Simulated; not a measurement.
# The hydrogen interstitial H_i (antibonding, by B) in B (R-3m) at charge −1

Wanted: the geometry of H_i (antibonding, by B) at charge −1 in B (R-3m), and the states that it brings. We take a cell of 96 host atoms with 1 H put in.

Calculated with an electronic-structure code; plane-wave PAW DFT, PBEsol; relaxation and single points of a defect supercell at fixed charge in a uniform background.

**1. The structure**

The cell holds 97 atoms: 96 B and 1 H. Cell: a = 10.057 Å, b = 10.057 Å, c = 10.057 Å, α = 58.0°, β = 58.0°, γ = 58.0°. It derives from B (space group R-3m). Nearest the centre at fractional (0.809, 0.544, 0.249): H97 at 0.00 Å, B81 at 1.16 Å, B54 at 1.49 Å, B80 at 1.59 Å, B60 at 1.63 Å, B58 at 1.96 Å, B52 at 2.01 Å, B26 at 2.27 Å. The cell carries charge −1.

Screening for the image-charge correction: ε∞ = (10.40, 10.40, 7.74), ε0 = (10.58, 10.58, 7.78), from a response run on this crystal (DFPT, PBEsol) at that run's own cell.

The cell's shortest repeat is 9.8 Å.

**2. Relaxing the atoms, PBEsol**

Each atom starts 0.05 Å or so off its site in a random direction. Forces are taken at one point at (¼, ¼, ¼). The cell holds 1 electron more than the neutral one, with a uniform background that keeps it neutral on the whole.

qm1.relax/input.yaml

```yaml
crystal:
  lattice:
    - [4.87628785, 2.8153261, 8.33286617]
    - [-4.87628785, 2.8153261, 8.33286617]
    - [0.0, -5.63065221, 8.33286617]
  atoms:
    - { symbol: B, position: [0.00530857, 0.32691151, 0.00530857] }
    - { symbol: B, position: [0.00530857, 0.00530857, 0.32691151] }
[... 3 atom lines left out ...]
    - { symbol: B, position: [0.49469143, 0.49469143, 0.17308849] }
    - { symbol: B, position: [0.11079417, 0.31490406, 0.11079417] }
    - { symbol: B, position: [0.11079417, 0.11079417, 0.31490406] }
[... 1 atom line left out ...]
    - { symbol: B, position: [0.18509594, 0.38920583, 0.38920583] }
[... 2 atom lines left out ...]
    - { symbol: B, position: [0.00530857, 0.32691151, 0.50530857] }
[... 2 atom lines left out ...]
    - { symbol: B, position: [0.17308849, 0.49469143, 0.99469143] }
[... 1 atom line left out ...]
    - { symbol: B, position: [0.49469143, 0.49469143, 0.67308849] }
[... 3 atom lines left out ...]
    - { symbol: B, position: [0.18509594, 0.38920583, 0.88920583] }
[... 2 atom lines left out ...]
    - { symbol: B, position: [0.00530857, 0.82691151, 0.00530857] }
    - { symbol: B, position: [0.00530857, 0.50530857, 0.32691151] }
[... 2 atom lines left out ...]
    - { symbol: B, position: [0.49469143, 0.67308849, 0.49469143] }
    - { symbol: B, position: [0.49469143, 0.99469143, 0.17308849] }
[... 1 atom line left out ...]
    - { symbol: B, position: [0.11079417, 0.61079417, 0.31490406] }
[... 2 atom lines left out ...]
    - { symbol: B, position: [0.38920583, 0.68509594, 0.38920583] }
    - { symbol: B, position: [0.38920583, 0.88920583, 0.18509594] }
[... 1 atom line left out ...]
    - { symbol: B, position: [0.00530857, 0.50530857, 0.82691151] }
[... 5 atom lines left out ...]
    - { symbol: B, position: [0.11079417, 0.61079417, 0.81490406] }
[... 6 atom lines left out ...]
    - { symbol: B, position: [0.82691151, 0.00530857, 0.00530857] }
    - { symbol: B, position: [0.67308849, 0.49469143, 0.49469143] }
    - { symbol: B, position: [0.99469143, 0.17308849, 0.49469143] }
    - { symbol: B, position: [0.99469143, 0.49469143, 0.17308849] }
[... 3 atom lines left out ...]
    - { symbol: B, position: [0.68509594, 0.38920583, 0.38920583] }
    - { symbol: B, position: [0.88920583, 0.18509594, 0.38920583] }
    - { symbol: B, position: [0.88920583, 0.38920583, 0.18509594] }
    - { symbol: B, position: [0.50530857, 0.32691151, 0.50530857] }
[... 2 atom lines left out ...]
    - { symbol: B, position: [0.67308849, 0.49469143, 0.99469143] }
[... 2 atom lines left out ...]
    - { symbol: B, position: [0.61079417, 0.31490406, 0.61079417] }
[... 1 atom line left out ...]
    - { symbol: B, position: [0.81490406, 0.11079417, 0.61079417] }
[... 3 atom lines left out ...]
    - { symbol: B, position: [0.50530857, 0.82691151, 0.00530857] }
    - { symbol: B, position: [0.50530857, 0.50530857, 0.32691151] }
    - { symbol: B, position: [0.82691151, 0.50530857, 0.00530857] }
[... 3 atom lines left out ...]
    - { symbol: B, position: [0.61079417, 0.81490406, 0.11079417] }
    - { symbol: B, position: [0.61079417, 0.61079417, 0.31490406] }
    - { symbol: B, position: [0.81490406, 0.61079417, 0.11079417] }
    - { symbol: B, position: [0.68509594, 0.88920583, 0.38920583] }
    - { symbol: B, position: [0.88920583, 0.68509594, 0.38920583] }
    - { symbol: B, position: [0.88920583, 0.88920583, 0.18509594] }
    - { symbol: B, position: [0.50530857, 0.82691151, 0.50530857] }
[... 1 atom line left out ...]
    - { symbol: B, position: [0.82691151, 0.50530857, 0.50530857] }
    - { symbol: B, position: [0.67308849, 0.99469143, 0.99469143] }
    - { symbol: B, position: [0.99469143, 0.67308849, 0.99469143] }
[... 4 atom lines left out ...]
    - { symbol: B, position: [0.68509594, 0.88920583, 0.88920583] }
    - { symbol: B, position: [0.88920583, 0.68509594, 0.88920583] }
[... 1 atom line left out ...]
    - { symbol: H, position: [0.809338, 0.54359, 0.249125] }
  host:
    repeats: [2, 2, 2]
    atoms:
      - { symbol: B, position: [0.01061714, 0.65382302, 0.01061714] }
      - { symbol: B, position: [0.01061714, 0.01061714, 0.65382302] }
      # ... 10 more atoms of the perfect host
total_charge: -1
basis:
  ecutwfc: 420
  xc_grid: 2
hamiltonian:
  xc: pbesol
  pseudopotentials: { kind: paw, paw: { folder: soft_1 }, xc_functional: pbe }
kpoints:
  mp_grid: { grid: [1, 1, 1], shift: [0.25, 0.25, 0.25] }
scf:
  occupations: { method: fixed }
  max_iter: 60
output:
  forces: true
  charged_corrections:
    epsilon: [10.4, 10.4, 7.74]
    static_epsilon: [10.58, 10.58, 7.78]
    defect_position: [0.809338, 0.54359, 0.249125]
relax:
  f_tol: 0.02
  max_steps: 80
  random_displacement: { amplitude: 0.05, seed: 1721 }
checkpoint:
  write: "../qm1.relax.run"
  compress: false
  write_wavefunctions: true
  write_every: 100000
```

The run is started by

```sh
$ dft run input.yaml --threads 4 --pin off --max-ram 7536MiB --backend cpu --events-out ev --progress --plain --runs-dir out
```

Numbers of over 12 decimals in the logs are rounded to 6 here.

The log of the run:

```text
[... repeated set-up lines and file paths are left out, and long positions are rounded to six places ...]
Engine: dft, aarch64-unknown-linux-gnu
Pseudopotentials: kind: paw
Pseudopotential: B, paw, valence charge 3, recommended cutoff 420 eV (normal), soft_1/B.paw
Pseudopotential: H, paw, valence charge 1, recommended cutoff 420 eV (normal), soft_1/H.paw
Functional definition: PBEsol
  exchange = pbesol_x
  correlation = pbesol_c
Crystal: 97 atoms, lattice volume = 686.379 Å³
Basis set: ecut = 420 eV, 13449 PW (Γ), exchange–correlation on 144×144×144 points (8 copies of the dense FFT grid, shifted against one another)
Bands: 242, of which v1, the nominal top of the filled ones, is band 145 counted from 1 (144 counted from 0)
Symmetry: 1 space group operations
k-points: 1
Non-local potential: B, projectors of the file, l = 0: 2, l = 1: 2, l = 2: 1
Non-local potential: H, projectors of the file, l = 0: 2, l = 1: 1
PAW form: soft (Blöchl's): semilocal exchange-correlation on the pseudo side does not see the compensation charge
PAW frozen core: B, regenerated for the run's functional, and the local potential with it (the file was generated under x = pbe(κ = 0.804, μ = 0.219515), c = pbe(β = 0.066725))
PAW one-centre angular grid: B, 110 points (default); XC on 64 Gauss nodes
PAW one-centre angular grid: H, 110 points (default); XC on 64 Gauss nodes
Initial density: superposition of atomic densities (chi_scale 0.1, normalization cell, long waves kept (reshape's long-wave potential 0.02 eV rms))
Initial wavefunctions: pseudopotential atomic-orbital guess
Functional: x = pbesol(κ = 0.804, μ = 0.123457), c = pbesol(β = 0.046)
SCF iter   1: F=—  HF=-14689.662060 eV  |F-HF|=—  |Δ(HF+E_count)|=         —  Δρ=9.53e-2  dr2=9.56e1  ethr=3.10e-3  ⟨swp⟩=4.0  Hψ=994  notcnv=0  defer=93
preconditioner: auto → Resta (q_TF=auto, 2.363 Å⁻¹)  ε∞=4.4  [insulator: Δε(μ)=0.344 eV  Ē_g=13.045 eV  n_scr=168 (ndim 8)  ℏωp=24.1 eV  f_vac=0.000  ε∞_Penn≈4.4]
SCF iter   2: F=—  HF=-14663.588012 eV  |F-HF|=—  |Δ(HF+E_count)|=    2.61e1  Δρ=4.91e-2  dr2=2.36e1  ethr=3.10e-3  ⟨swp⟩=3.0  Hψ=391  notcnv=0  defer=93
SCF iter   3: F=—  HF=-14654.801120 eV  |F-HF|=—  |Δ(HF+E_count)|=    8.79e0  Δρ=6.35e-3  dr2=3.89e-1  ethr=3.10e-3  ⟨swp⟩=3.0  Hψ=295  notcnv=0  defer=91
SCF iter   4: F=—  HF=-14654.751169 eV  |F-HF|=—  |Δ(HF+E_count)|=   5.00e-2  Δρ=1.66e-3  dr2=3.69e-2  ethr=1.34e-4  ⟨swp⟩=2.0  Hψ=357  notcnv=0  defer=94
SCF iter   5: F=—  HF=-14654.759602 eV  |F-HF|=—  |Δ(HF+E_count)|=   8.43e-3  Δρ=6.61e-4  dr2=1.19e-2  ethr=1.27e-5  ⟨swp⟩=3.0  Hψ=286  notcnv=0  defer=95
SCF iter   6: F=—  HF=-14654.759468 eV  |F-HF|=—  |Δ(HF+E_count)|=   1.34e-4  Δρ=2.15e-4  dr2=6.31e-4  ethr=4.09e-6  ⟨swp⟩=2.0  Hψ=229  notcnv=0  defer=95
SCF iter   7: F=—  HF=-14654.759976 eV  |F-HF|=—  |Δ(HF+E_count)|=   5.08e-4  Δρ=8.34e-5  dr2=2.11e-4  ethr=2.18e-7  ⟨swp⟩=2.0  Hψ=380  notcnv=0  defer=91
SCF iter   8: F=—  HF=-14654.759969 eV  |F-HF|=—  |Δ(HF+E_count)|=   6.91e-6  Δρ=2.95e-5  dr2=1.82e-5  ethr=7.28e-8  ⟨swp⟩=3.0  Hψ=251  notcnv=0  defer=91
SCF iter   9: F=-14654.759969 eV  HF=-14654.759970 eV  |F-HF|=6.11e-7  |Δ(HF+E_count)|=   1.11e-6  Δρ=9.09e-6  dr2=1.34e-6  ethr=3.45e-9  ⟨swp⟩=4.0  Hψ=641  notcnv=0
SCF 1 converged in 9 iterations: F = -14654.759969 eV  dr2 = 1.34e-6
  greatest PAW one-centre occupation: 0.558 electrons in one spin orbital (limit 2), on the B atom at site 65 (counted from 0), in its partial waves of l = 0
relax step   1: F+E_penalty+E_count = -14654.75996935 eV  Δ(F+E_penalty+E_count) = +0.000e0 eV  max|allowed force component| = 2.121e0 eV/Å  Δτ_max = 0.0000 Å  (9 SCF iters, dr2 threshold 1.00e-5 eV, accepted)
[... the SCF cycles and remarks between the steps are left out from here to the last step ...]
relax step   2: F+E_penalty+E_count = -14656.97801600 eV  Δ(F+E_penalty+E_count) = -2.218e0 eV  max|allowed force component| = 1.500e0 eV/Å  Δτ_max = 0.0953 Å  (5 SCF iters, dr2 threshold 1.00e-4 eV, accepted)
relax step   3: F+E_penalty+E_count = -14658.26799228 eV  Δ(F+E_penalty+E_count) = -1.290e0 eV  max|allowed force component| = 1.193e0 eV/Å  Δτ_max = 0.1965 Å  (5 SCF iters, dr2 threshold 1.00e-4 eV, accepted)
relax step   4: F+E_penalty+E_count = -14658.53608809 eV  Δ(F+E_penalty+E_count) = -2.681e-1 eV  max|allowed force component| = 8.457e-1 eV/Å  Δτ_max = 0.2000 Å  (5 SCF iters, dr2 threshold 1.00e-4 eV, accepted)
relax step   5: F+E_penalty+E_count = -14658.70241037 eV  Δ(F+E_penalty+E_count) = -1.663e-1 eV  max|allowed force component| = 3.028e-1 eV/Å  Δτ_max = 0.1950 Å  (5 SCF iters, dr2 threshold 1.00e-4 eV, accepted)
relax step   6: F+E_penalty+E_count = -14658.78827791 eV  Δ(F+E_penalty+E_count) = -8.587e-2 eV  max|allowed force component| = 2.564e-1 eV/Å  Δτ_max = 0.1946 Å  (5 SCF iters, dr2 threshold 1.18e-5 eV, accepted)
relax step   7: F+E_penalty+E_count = -14658.83164371 eV  Δ(F+E_penalty+E_count) = -4.337e-2 eV  max|allowed force component| = 2.725e-1 eV/Å  Δτ_max = 0.2000 Å  (5 SCF iters, dr2 threshold 8.43e-6 eV, accepted)
relax step   8: F+E_penalty+E_count = -14658.86814051 eV  Δ(F+E_penalty+E_count) = -3.650e-2 eV  max|allowed force component| = 3.772e-1 eV/Å  Δτ_max = 0.0967 Å  (4 SCF iters, dr2 threshold 5.32e-5 eV, accepted)
relax step   9: F+E_penalty+E_count = -14658.99112686 eV  Δ(F+E_penalty+E_count) = -1.230e-1 eV  max|allowed force component| = 4.921e-1 eV/Å  Δτ_max = 0.1953 Å  (5 SCF iters, dr2 threshold 1.00e-4 eV, accepted)
relax step  10: F+E_penalty+E_count = -14659.07210319 eV  Δ(F+E_penalty+E_count) = -8.098e-2 eV  max|allowed force component| = 5.191e-1 eV/Å  Δτ_max = 0.1958 Å  (5 SCF iters, dr2 threshold 1.00e-4 eV, accepted)
relax step  11: F+E_penalty+E_count = -14658.99914929 eV  Δ(F+E_penalty+E_count) = +7.295e-2 eV  max|allowed force component| = 1.863e0 eV/Å  Δτ_max = 0.1930 Å  (5 SCF iters, dr2 threshold 1.00e-4 eV, rejected (line search))
relax step  12: F+E_penalty+E_count = -14659.14963820 eV  Δ(F+E_penalty+E_count) = -7.754e-2 eV  max|allowed force component| = 2.941e-1 eV/Å  Δτ_max = 0.0935 Å  (8 SCF iters, accepted)
relax step  13: F+E_penalty+E_count = -14658.81349312 eV  Δ(F+E_penalty+E_count) = +3.361e-1 eV  max|allowed force component| = 1.629e0 eV/Å  Δτ_max = 0.0977 Å  (5 SCF iters, dr2 threshold 2.78e-5 eV, rejected (line search))
relax step  14: F+E_penalty+E_count = -14659.17234013 eV  Δ(F+E_penalty+E_count) = -2.270e-2 eV  max|allowed force component| = 2.102e-1 eV/Å  Δτ_max = 0.0488 Å  (8 SCF iters, accepted)
relax step  15: F+E_penalty+E_count = -14659.18819762 eV  Δ(F+E_penalty+E_count) = -1.586e-2 eV  max|allowed force component| = 1.789e-1 eV/Å  Δτ_max = 0.0487 Å  (5 SCF iters, dr2 threshold 1.42e-5 eV, accepted)
relax step  16: F+E_penalty+E_count = -14659.19159817 eV  Δ(F+E_penalty+E_count) = -3.401e-3 eV  max|allowed force component| = 9.629e-2 eV/Å  Δτ_max = 0.0444 Å  (4 SCF iters, dr2 threshold 1.63e-5 eV, accepted)
relax step  17: F+E_penalty+E_count = -14659.19309283 eV  Δ(F+E_penalty+E_count) = -1.495e-3 eV  max|allowed force component| = 4.516e-2 eV/Å  Δτ_max = 0.0107 Å  (4 SCF iters, dr2 threshold 2.69e-6 eV, accepted)
relax step  18: F+E_penalty+E_count = -14659.19344729 eV  Δ(F+E_penalty+E_count) = -3.545e-4 eV  max|allowed force component| = 1.012e-2 eV/Å  Δτ_max = 0.0046 Å  (4 SCF iters, dr2 threshold 4.49e-7 eV, accepted)
iter 1 solved again at ethr=6.54e-11 eV; its pass at ethr=3.10e-3 eV (dr2=1.90e-7 eV) is discarded
SCF iter   1: F=—  HF=-14659.193441 eV  |F-HF|=—  |Δ(HF+E_count)|=         —  Δρ=4.27e-6  dr2=1.90e-7  ethr=6.54e-11  ⟨swp⟩=1.0  Hψ=554  notcnv=0  defer=90
SCF iter   2: F=-14659.193447 eV  HF=-14659.193447 eV  |F-HF|=2.94e-9  |Δ(HF+E_count)|=   5.93e-6  Δρ=2.47e-6  dr2=3.55e-8  ethr=3.45e-11  ⟨swp⟩=3.0  Hψ=587  notcnv=0
SCF 19 converged in 2 iterations: F = -14659.193447 eV  dr2 = 3.55e-8
relax step  19: F+E_penalty+E_count = -14659.19344737 eV  Δ(F+E_penalty+E_count) = -8.433e-8 eV  max|allowed force component| = 1.011e-2 eV/Å  Δτ_max = 0.0000 Å  (2 SCF iters, accepted)
NSCF: frozen V_eff on 1 k-points
the band table was solved once a step of the walk had ended and its energy, with any forces and stress, was formed, with the checks that follow a solve (1280 applications of the Hamiltonian). They found nothing against the state; [...]
SCF converged after 2 iterations
Free energy (F): -14659.193447 eV
Harris-Foulkes:  -14659.193447 eV  (|F-HF|=2.94e-9)
Internal energy: -14659.193447 eV  (E = F + TS)
E sigma→0 (E₀):  -14659.193447 eV
Fermi energy:    9.450255 eV
--- Per-component energies (eV) ---
  E_band       = 776.589893
  E_kinetic    = 4884.243120
  E_local      = -2599.636768  (includes V_loc(G=0)·N_el)
  E_nonlocal   = 756.348626
  E_hartree    = 876.091638
  E_xc         = -3181.969256
  E_vxc        = -3762.634191  (∫ρ·V_xc dr)
  E_paw        = -7206.827677  (= ΣΔE_a)
  E_vpaw       = -253.914185  (= ΣTr[D̂ρ^β])
  E_aug_tail   = -0.000372  (compensation charges beyond the density's cutoff)
  E_ewald      = -8188.855006
  E_core_change = 1.412247  (= ΣΔE_core)
  E_smearing   = -0.000000  (= −TS)
  E_closure    = -0.000000  (closes the sum)
  E_deformation_potential = -19.047968  (in the stress; not in F)
  Σ components = -14659.193447   (vs F -14659.193447, Δ=0.00e0)
--- Forces (eV/Å), atoms counted from 1 ---
  atom   1  B     -0.00295381    -0.00145265     0.00518425
  atom   2  B      0.00040932     0.00308818    -0.00377130
  [... 23 atoms left out ...]
  atom  26  B      0.00112096     0.00065635    -0.00137267
  [... 25 atoms left out ...]
  atom  52  B      0.00570965    -0.00089204    -0.00021836
  [... 1 atom left out ...]
  atom  54  B      0.00210825    -0.00063685     0.00052760
  [... 3 atoms left out ...]
  atom  58  B     -0.00146363     0.00123129     0.00179326
  [... 1 atom left out ...]
  atom  60  B     -0.00150662     0.00107534    -0.00142229
  [... 19 atoms left out ...]
  atom  80  B     -0.00162323     0.00483843     0.00359058
  atom  81  B     -0.00858509     0.00223032     0.00073139
  [... 5 atoms left out ...]
  atom  87  B      0.00038224    -0.00144470     0.00016693
  [... 1 atom left out ...]
  atom  89  B     -0.00062028     0.00197600    -0.00087998
  [... 7 atoms left out ...]
  atom  97  H      0.00291534     0.00036695    -0.00877802
  max |Σ_I F_I| component: 3.18e-5 eV/Å
--- Charged-cell corrections in eV (Makov–Payne, q = -1.000 e, ε = [10.580, 10.580, 7.780]) ---
  F (periodic)     = -14659.193447  (uncorrected; the corrections below are reported, never added to it)
  E_corr1          = +0.245165  (monopole, q²α_M/2ε̄L, of the cell on which ε is isotropic)
  F Makov-Payne    = -14658.948283  (F + E_corr1; no measured alignment; for a localised charge, not one spread in a band: unchecked)
  no potential alignment in this run, which stands beside a crystal: run the host's input off dft write-host-input, and read the two finished runs by dft place-levels (neither reads a slab, a wire or a sheet, whose cell leaves a vacuum)
--- Band table (eV) ---
  k-point 0: bands = ["-7.0758", "-6.6459", "-6.2483", "-6.2383", [... 234 left out ...] "18.9039", "18.9104", "18.9313", "18.9349"]
--- Relaxed structure (19 steps of the walk, 17 accepted, 0 SCFs on fresh bases) ---
  F+E_penalty+E_count = -14659.19344737 eV   max|allowed force component| = 1.011e-2 eV/Å
  atoms:
    - { symbol: B, position: [0.002956, 0.325155, 0.008354] }
    - { symbol: B, position: [0.007545, 0.004371, 0.324159] }
    [... 23 atoms left out ...]
    - { symbol: B, position: [6.626569665985071e-5, 0.507698, 0.326413] }
    [... 25 atoms left out ...]
    - { symbol: B, position: [0.670498, 0.480025, 0.518021] }
    [... 1 atom left out ...]
    - { symbol: B, position: [0.986759, 0.501184, 0.170473] }
    [... 3 atoms left out ...]
    - { symbol: B, position: [0.687612, 0.390672, 0.393557] }
    [... 1 atom left out ...]
    - { symbol: B, position: [0.880699, 0.400573, 0.180977] }
    [... 19 atoms left out ...]
    - { symbol: B, position: [0.612758, 0.609670, 0.342162] }
    - { symbol: B, position: [0.811814, 0.627072, 0.086764] }
    [... 5 atoms left out ...]
    - { symbol: B, position: [0.826345, 0.499819, 0.513852] }
    [... 1 atom left out ...]
    - { symbol: B, position: [0.998554, 0.672687, 0.985775] }
    [... 7 atoms left out ...]
    - { symbol: H, position: [0.694824, 0.692061, 0.295484] }
```

The job ended after 2.4 min (4 threads of Arm Neoverse V1, shared host; peak memory 1.2 GiB).

(Part 1 of 2 ends here.)

[Logs are printed without paths, hosts, clocks, repeated set-up lines and the standing remarks that a program may print on its own settings, such as how far it seeks lower states.]

[Hosts, paths, dates, database ids (printed as entryN), source tags and the programs' standing remarks are cut or masked in the printed files.]

[A defect's name tells the site on which it was built; relaxed atoms can leave that site.]

[For some hosts the program warned that the k-mesh of the response run may be too coarse for force constants and the static dielectric constant; such warnings are not shown here.]
